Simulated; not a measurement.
**GdAlGa: parallel and opposed starts**

Aim: find out whether GdAlGa carries moments, and which collinear order costs least.

Method: PBEsol with U = 6 eV on Gd f; plane-wave spin-polarised DFT, collinear, default PAW files, self-consistent single point.

## (1) The structure

Symmetry: P-6m2, No. 187, hexagonal system. The conventional cell has a = 4.450 Å, b = 4.450 Å, c = 3.714 Å, α = 90.00°, β = 90.00°, γ = 120.00°. Nearest to Gd lie 6 Ga at 3.17 Å and 6 Al at 3.17 Å. Al has 3 Ga at 2.57 Å and 6 Gd at 3.17 Å nearest. Ga has 3 Al at 2.57 Å and 6 Gd at 3.17 Å nearest. Farther neighbours are not listed.

Coordinates:

```cif
data_structure
_symmetry_space_group_name_H-M 'P-6m2'
_symmetry_Int_Tables_number 187
_cell_length_a 4.4499
_cell_length_b 4.4499
_cell_length_c 3.7145
_cell_angle_alpha 90.000
_cell_angle_beta 90.000
_cell_angle_gamma 120.000
_cell_volume 63.70
loop_
_atom_site_label
_atom_site_type_symbol
_atom_site_symmetry_multiplicity
_atom_site_Wyckoff_symbol
_atom_site_fract_x
_atom_site_fract_y
_atom_site_fract_z
_atom_site_occupancy
Gd1 Gd 1 e 0.66667 0.33333 0.00000 1
Al1 Al 1 b 0.00000 0.00000 0.50000 1
Ga1 Ga 1 d 0.33333 0.66667 0.50000 1
```

## (2) Start 1: ferro +

The first start has every moment pointing the same way.

File input.yaml:

```yaml
crystal:
  lattice:
    - [4.4499260338, 0.0, 0.0]
    - [-2.2249630169, 3.8537489902, 0.0]
    - [0.0, 0.0, 3.714484]
  atoms:
    - { symbol: Gd, position: [0.66666667, 0.33333333, 0.0], spin: 7.0 }
    - { symbol: Al, position: [0.0, 0.0, 0.5] }
    - { symbol: Ga, position: [0.33333333, 0.66666667, 0.5] }
magnetization:
  spin_polarized: true
kpoints:
  mp_grid: { grid: [10, 10, 10] }
hamiltonian:
  xc: pbesol
  hubbard:
    sites: [{ species: Gd, l: f, u_eff: 6.0 }]
    projectors: ortho-atomic
scf:
  occupations: { method: fermi_dirac, width: 0.1 }
  lower_state_search: "off"
checkpoint:
  write: ground.run
  compress: false
  write_wavefunctions: false
  write_every: 100000
```

Started as:

```bash
dft run input.yaml --threads 4 --pin off --max-ram 8192MiB --backend cpu --events-out ev --progress --plain --runs-dir out
```

Numbers of over 12 decimals in the logs are rounded to 6 here.

Output:

```text
Engine: dft, aarch64-unknown-linux-gnu
Pseudopotentials: kind: paw
Pseudopotential: Gd, paw, valence charge 18, recommended cutoff 420 eV (normal), Gd.paw
Pseudopotential: Al, paw, valence charge 3, recommended cutoff 420 eV (normal), Al.paw
Pseudopotential: Ga, paw, valence charge 13, recommended cutoff 420 eV (normal), Ga.paw
Functional definition: PBEsol
  exchange = pbesol_x
  correlation = pbesol_c
Crystal: 3 atoms, lattice volume = 63.699 Å³
Basis set: ecut = 420 eV, 1267 PW (Γ)
Bands: 25, of which v1, the nominal top of the filled ones, is band 17 counted from 1 (16 counted from 0)
Symmetry: 12 space group operations
Space group: P-6m2 (ITA 187), of the structure as read, at distance tolerance 4.0e-5 Å
Magnetic group: BNS 187.209 (UNI 1439), of the structure as read, at distance tolerance 4.0e-5 Å
k-points: 84 of 1000 (time reversal used)
Non-local potential: Gd, projectors of the file, l = 0: 3, l = 1: 2, l = 2: 2, l = 3: 3
Non-local potential: Al, projectors of the file, l = 0: 2, l = 1: 2, l = 2: 1
Non-local potential: Ga, projectors of the file, l = 0: 2, l = 1: 2, l = 2: 3, l = 3: 1
PAW form: soft (Blöchl's): semilocal exchange-correlation on the pseudo side does not see the compensation charge
PAW frozen core: Gd, regenerated for the run's functional, and the local potential with it (the file was generated under x = pbe(κ = 0.804, μ = 0.219515), c = pbe(β = 0.066725))
PAW frozen core: Al, regenerated for the run's functional, and the local potential with it (the file was generated under x = pbe(κ = 0.804, μ = 0.219515), c = pbe(β = 0.066725))
PAW frozen core: Ga, regenerated for the run's functional, and the local potential with it (the file was generated under x = pbe(κ = 0.804, μ = 0.219515), c = pbe(β = 0.066725))
PAW one-centre angular grid: Gd, 590 points (default); XC on 64 Gauss nodes
PAW one-centre angular grid: Al, 110 points (default); XC on 64 Gauss nodes
PAW one-centre angular grid: Ga, 590 points (default); XC on 64 Gauss nodes
Initial density: superposition of atomic densities (chi_scale 0.1, normalization cell)
Starting moments: Σ|m| = 7 μB on 1 of 3 sites
Initial wavefunctions: pseudopotential atomic-orbital guess
Functional: x = pbesol(κ = 0.804, μ = 0.123457), c = pbesol(β = 0.046)
SCF iter   1: F=—  HF=-13495.142077 eV  |F-HF|=—  |Δ(HF+E_count)|=         —  Δρ=2.17e-1 (↑1.68e-1 ↓2.17e-1)  dr2=2.00e0  dr2_m=2.16e1  M=7.577 μB ∫|m|=7.663 μB  β_m=1.00  ethr=3.10e-3  ⟨swp⟩=5.8  Hψ=19092  notcnv=0
preconditioner: auto → Kerker (q_TF=auto, 2.457 Å⁻¹)  [metal: Δε(μ)=0.013 eV  Ē_g=13.607 eV  σ=0.100 eV  W_gap=0.03  n_scr=20 (ndim 8)  ℏωp=26.3 eV  f_vac=0.000  D(μ)=1.44/eV (n_scr^D=8)]
spin=Collinear: Kerker preconditioning applied to the charge; magnetization (m = ρ↑ − ρ↓) channel mixes plain (no charge-response kernel on spin).
SCF iter   2: F=—  HF=-13491.136535 eV  |F-HF|=—  |Δ(HF+E_count)|=    4.01e0  Δρ=3.19e-2 (↑1.15e-2 ↓3.19e-2)  dr2=8.15e-1  dr2_m=1.52e-1  M=7.334 μB ∫|m|=7.456 μB  β_m=0.30  ethr=3.10e-3  ⟨swp⟩=2.5  Hψ=10302  notcnv=0  defer=121
SCF iter   3: F=—  HF=-13494.575244 eV  |F-HF|=—  |Δ(HF+E_count)|=    3.44e0  Δρ=1.63e-2 (↑1.49e-2 ↓1.63e-2)  dr2=7.98e-2  dr2_m=1.25e-1  M=7.319 μB ∫|m|=7.438 μB  β_m=1.00  ethr=2.40e-3  ⟨swp⟩=3.1  Hψ=9018  notcnv=0  defer=120
SCF iter   4: F=—  HF=-13495.737608 eV  |F-HF|=—  |Δ(HF+E_count)|=    1.16e0  Δρ=2.65e-3 (↑2.65e-3 ↓1.83e-3)  dr2=5.82e-3  dr2_m=7.01e-4  M=7.248 μB ∫|m|=7.364 μB  β_m=0.30  ethr=2.35e-4  ⟨swp⟩=3.1  Hψ=10030  notcnv=0  defer=120
SCF iter   5: F=—  HF=-13496.575424 eV  |F-HF|=—  |Δ(HF+E_count)|=   8.38e-1  Δρ=2.70e-3 (↑2.70e-3 ↓2.45e-3)  dr2=7.21e-3  dr2_m=7.86e-4  M=7.241 μB ∫|m|=7.353 μB  β_m=0.30  ethr=1.71e-5  ⟨swp⟩=2.3  Hψ=8004  notcnv=0  defer=116
SCF iter   6: F=—  HF=-13496.974369 eV  |F-HF|=—  |Δ(HF+E_count)|=   3.99e-1  Δρ=1.39e-3 (↑1.39e-3 ↓1.11e-3)  dr2=1.78e-4  dr2_m=8.17e-4  M=7.234 μB ∫|m|=7.342 μB  β_m=0.30  ethr=1.71e-5  ⟨swp⟩=2.1  Hψ=8491  notcnv=0  defer=116
SCF iter   7: F=—  HF=-13497.170615 eV  |F-HF|=—  |Δ(HF+E_count)|=   1.96e-1  Δρ=1.15e-3 (↑1.14e-3 ↓1.15e-3)  dr2=1.89e-4  dr2_m=7.05e-4  M=7.230 μB ∫|m|=7.336 μB  β_m=0.30  ethr=5.24e-7  ⟨swp⟩=2.5  Hψ=8231  notcnv=0  defer=115
SCF iter   8: F=—  HF=-13497.269747 eV  |F-HF|=—  |Δ(HF+E_count)|=   9.91e-2  Δρ=1.06e-3 (↑1.06e-3 ↓1.02e-3)  dr2=1.69e-5  dr2_m=6.24e-4  M=7.227 μB ∫|m|=7.331 μB  β_m=0.30  ethr=5.24e-7  ⟨swp⟩=2.3  Hψ=8089  notcnv=0  defer=115
SCF iter   9: F=—  HF=-13497.318711 eV  |F-HF|=—  |Δ(HF+E_count)|=   4.90e-2  Δρ=9.60e-4 (↑9.60e-4 ↓9.06e-4)  dr2=5.21e-6  dr2_m=5.06e-4  M=7.225 μB ∫|m|=7.327 μB  β_m=0.30  ethr=4.96e-8  ⟨swp⟩=3.0  Hψ=9560  notcnv=0  defer=114
SCF iter  10: F=—  HF=-13497.343166 eV  |F-HF|=—  |Δ(HF+E_count)|=   2.45e-2  Δρ=8.50e-4 (↑8.50e-4 ↓7.73e-4)  dr2=5.51e-6  dr2_m=3.84e-4  M=7.224 μB ∫|m|=7.325 μB  β_m=0.30  ethr=1.53e-8  ⟨swp⟩=3.1  Hψ=10057  notcnv=0  defer=114
SCF iter  11: F=—  HF=-13497.355459 eV  |F-HF|=—  |Δ(HF+E_count)|=   1.23e-2  Δρ=7.47e-4 (↑7.47e-4 ↓6.32e-4)  dr2=1.17e-5  dr2_m=2.76e-4  M=7.222 μB ∫|m|=7.323 μB  β_m=0.30  ethr=1.53e-8  ⟨swp⟩=2.9  Hψ=9219  notcnv=0  defer=114
Mixer restart at iter 11: flushing history
spin-set hold released at iteration 11 (site moments contracting): the magnetisation degrees of freedom join the quasi-Newton model from the next iteration; the mixer history was flushed
SCF iter  12: F=—  HF=-13497.361577 eV  |F-HF|=—  |Δ(HF+E_count)|=   6.12e-3  Δρ=5.63e-4 (↑5.63e-4 ↓5.33e-4)  dr2=1.67e-6  dr2_m=1.75e-4  M=7.222 μB ∫|m|=7.321 μB  β_m=0.65  ethr=1.53e-8  ⟨swp⟩=2.6  Hψ=7837  notcnv=0  defer=114
SCF iter  13: F=—  HF=-13497.367778 eV  |F-HF|=—  |Δ(HF+E_count)|=   6.20e-3  Δρ=2.14e-4 (↑2.14e-4 ↓7.81e-5)  dr2=1.15e-5  dr2_m=1.23e-5  M=7.220 μB ∫|m|=7.317 μB  β_m=0.62  ethr=4.92e-9  ⟨swp⟩=3.0  Hψ=10741  notcnv=0  defer=114
SCF iter  14: F=—  HF=-13497.367769 eV  |F-HF|=—  |Δ(HF+E_count)|=   8.53e-6  Δρ=5.86e-5 (↑5.60e-5 ↓5.86e-5)  dr2=6.55e-8  dr2_m=1.90e-6  M=7.220 μB ∫|m|=7.317 μB  β_m=0.70  ethr=2.94e-10  ⟨swp⟩=2.3  Hψ=14515  notcnv=0
SCF iter  15: F=—  HF=-13497.367771 eV  |F-HF|=—  |Δ(HF+E_count)|=   1.67e-6  Δρ=2.77e-5 (↑2.77e-5 ↓1.62e-5)  dr2=1.70e-7  dr2_m=2.66e-7  M=7.220 μB ∫|m|=7.317 μB  β_m=0.81  ethr=1.93e-10  ⟨swp⟩=3.5  Hψ=10874  notcnv=0
SCF iter  16: F=-13497.367771 eV  HF=-13497.367771 eV  |F-HF|=6.52e-9  |Δ(HF+E_count)|=   1.42e-7  Δρ=5.55e-6 (↑5.55e-6 ↓3.93e-6)  dr2=1.25e-8  dr2_m=1.12e-8  M=7.220 μB ∫|m|=7.317 μB  ethr=1.93e-10  ⟨swp⟩=1.0  Hψ=11806  notcnv=0
SCF 1 converged in 16 iterations: F = -13497.367771 eV  dr2 = 1.25e-8
  greatest PAW one-centre occupation: 0.998 electrons in one spin orbital (limit 2), on the Gd atom at site 0 (counted from 0), in its partial waves of l = 0
SCF converged after 16 iterations
Magnetization: 7.2196 μB (20.6098 up, 13.3902 down)
Absolute magnetization: 7.3147 μB (∫|ρ↑−ρ↓|, with the PAW one-centre terms)
Spin contamination: 0.0220 ħ² per cell (⟨S²⟩ above its minimum at these occupations)
Per-site moments (μB) at R_I (Å): [(7.124130, 1.307694), (-0.014178, 1.059781), (-0.017062, 1.059781)]
Free energy (F): -13497.367771 eV
Harris-Foulkes:  -13497.367771 eV  (|F-HF|=6.52e-9)
Internal energy: -13497.325533 eV  (E = F + TS)
E sigma→0 (E₀):  -13497.346652 eV
Entropy (-TS):   -0.042238 eV (-14.079 meV/atom)
Fermi energy:    11.073771 eV
--- Per-component energies (eV) ---
  E_band       = -72.923146
  E_kinetic    = 544.836554
  E_local      = -4164.558796  (includes V_loc(G=0)·N_el)
  E_nonlocal   = 720.851241
  E_hartree    = 1851.325963
  E_xc         = -341.519570
  E_vxc        = -342.156747  (∫ρ·V_xc dr)
  E_hubbard    = 0.073523  (on-site DFT+U / exact-exchange correction)
  E_vhub       = -20.883876  (the Hubbard potential's part of the band-sum identity)
  E_paw        = -8746.446193  (= ΣΔE_a)
  E_vpaw       = -513.671008  (= ΣTr[D̂ρ^β])
  E_aug_tail   = -0.000113  (compensation charges beyond the density's cutoff)
  E_ewald      = -3363.431427
  E_core_change = 1.543288  (= ΣΔE_core)
  E_smearing   = -0.042238  (= −TS)
  E_closure    = 0.000000  (closes the sum)
  Σ components = -13497.367771   (vs F -13497.367771, Δ=0.00e0)
Occupation matrices written to <dir>
```

Wall time 13 s (4 threads of Arm Neoverse V2, shared host); peak memory 0.6 GiB.

In the SCF lines HF is the Harris–Foulkes energy and dr2 the Hartree energy of the density residual, in eV; the loop may stop once dr2 is under the threshold and the program's other checks hold. Hψ counts applications of the Hamiltonian.

Site moment by atom:

| atom | site moment (μB) |
| --- | --- |
| Gd1 | 7.12 |
| Al2 | -0.01 |
| Ga3 | -0.02 |

The run ends ferromagnetic, with moments up to 7.12 μB.

## (3) Order 2, typed as antiferro q=(0,0,1/2) +−

Wavevectors q are in fractions of the reciprocal vectors of the first cell as typed.

Now an order with opposed moments, at the same cutoff and smearing.

The cell is doubled to 6 atoms to hold this order.

input.yaml, the sections that differ from step 2:

```yaml
crystal:
  lattice:
    - [4.4499260338, 0.0, 0.0]
    - [-2.2249630169, 3.8537489902, 0.0]
    - [0.0, 0.0, 7.428968]
  atoms:
    - { symbol: Gd, position: [0.66666667, 0.33333333, 0.0], spin: 7.0 }
    - { symbol: Gd, position: [0.66666667, 0.33333333, 0.5], spin: -7.0 }
    - { symbol: Al, position: [0.0, 0.0, 0.25] }
    - { symbol: Al, position: [0.0, 0.0, 0.75] }
    - { symbol: Ga, position: [0.33333333, 0.66666667, 0.25] }
    - { symbol: Ga, position: [0.33333333, 0.66666667, 0.75] }
kpoints:
  mp_grid: { grid: [10, 10, 5] }
output:
  write_density: true
  write_potential: true
  elf: true
  volumetric_format: npy
# magnetization, hamiltonian, scf, checkpoint: as in step 2
```

Output:

```text
[...]
Crystal: 6 atoms, lattice volume = 127.399 Å³
Basis set: ecut = 420 eV, 2539 PW (Γ)
Bands: 50, of which v1, the nominal top of the filled ones, is band 34 counted from 1 (33 counted from 0)
Symmetry: 12 space group operations
[...]
k-points: 42 of 500 (time reversal used)
[...]
Starting moments: Σ|m| = 14 μB on 2 of 6 sites
Starting magnetic order: antiferromagnet; a translation exchanges its spin sublattices: spin-degenerate at every k-point
[...]
SCF iter   1: F=—  HF=-26990.314834 eV  |F-HF|=—  |Δ(HF+E_count)|=         —  Δρ=1.95e-1 (↑1.95e-1 ↓1.95e-1)  dr2=3.95e0  dr2_m=4.33e1  M=0.000 μB ∫|m|=14.997 μB  β_m=1.00  ethr=3.10e-3  ⟨swp⟩=6.0  Hψ=8516  notcnv=0  defer=28
[...]
SCF iter  13: F=-26994.729321 eV  HF=-26994.729321 eV  |F-HF|=2.36e-9  |Δ(HF+E_count)|=   1.97e-8  Δρ=8.01e-7 (↑8.01e-7 ↓8.01e-7)  dr2=3.93e-9  dr2_m=4.23e-11  M=0.000 μB ∫|m|=14.521 μB  ethr=7.31e-11  ⟨swp⟩=1.1  Hψ=5751  notcnv=0
SCF 1 converged in 13 iterations: F = -26994.729321 eV  dr2 = 3.93e-9
[...]
SCF converged after 13 iterations
an eigenvalue changed by more than its tolerance at an iteration that met the thresholds in force, so the SCF went on 1 time: the last check found none over its tolerance
Magnetization: 0.0000 μB (34.0000 up, 34.0000 down)
Absolute magnetization: 14.5224 μB (∫|ρ↑−ρ↓|, with the PAW one-centre terms)
[...]
Per-site moments (μB) at R_I (Å): [(7.110804, 1.307694), (-7.110804, 1.307694), (1.723215160939656e-16, 1.059781), (2.1590697740513469e-16, 1.059781), (6.340716496682135e-16, 1.059781), (-6.956510277954656e-16, 1.059781)]
Free energy (F): -26994.729321 eV
[...]
Internal energy: -26994.646879 eV  (E = F + TS)
E sigma→0 (E₀):  -26994.688100 eV
Entropy (-TS):   -0.082442 eV (-13.740 meV/atom)
Fermi energy:    11.070757 eV
[...]
--- Band table (eV; the first three rows and the last of 84) ---
  k-point 0 ↑: bands = [... 30 lower, 10.6092, 10.6843, 10.6843, 11.3068, 11.5477, 11.5477, 12.2528, 12.2528, ... 12 higher]
  k-point 1 ↑: bands = [... 30 lower, 10.3348, 10.6834, 10.6834, 11.1342, 11.1342, 11.4158, 12.5429, 12.8581, ... 12 higher]
  k-point 2 ↑: bands = [... 30 lower, 9.6897, 10.2277, 10.2277, 11.3423, 11.3423, 11.7147, 12.1496, 12.1496, ... 12 higher]
  k-point 41 ↓: bands = [... 30 lower, 8.2430, 10.0475, 10.2155, 10.6897, 10.8850, 12.9158, 13.5278, 13.8229, ... 12 higher]
Occupation matrices written to <dir>
```

Run time: 12 s. Hardware: 4 threads; peak memory 0.74 GiB.

Site moment by atom:

| atom | site moment (μB) |
| --- | --- |
| Gd1 | 7.11 |
| Gd2 | -7.11 |
| Al3 | 0.00 |
| Al4 | 0.00 |
| Ga5 | 0.00 |
| Ga6 | 0.00 |

The run ends antiferromagnetic, with moments up to 7.11 μB, 1.04 meV an atom above the first run in free energy.

[end of part 1 of 2]

[Logs and program files are shortened in this print: banners, set-up blocks, solver, clock and traceback lines can be left out without a mark of their own.]

[Logs are printed without paths, hosts, clocks, repeated set-up lines and the standing remarks that a program may print on its own settings, such as how far it seeks lower states.]

[Hosts, paths, dates, database ids (printed as entryN), source tags and the programs' standing remarks are cut or masked in the printed files.]

[Where a cell is said to come from a database of computed structures, the database is the Materials Project.]
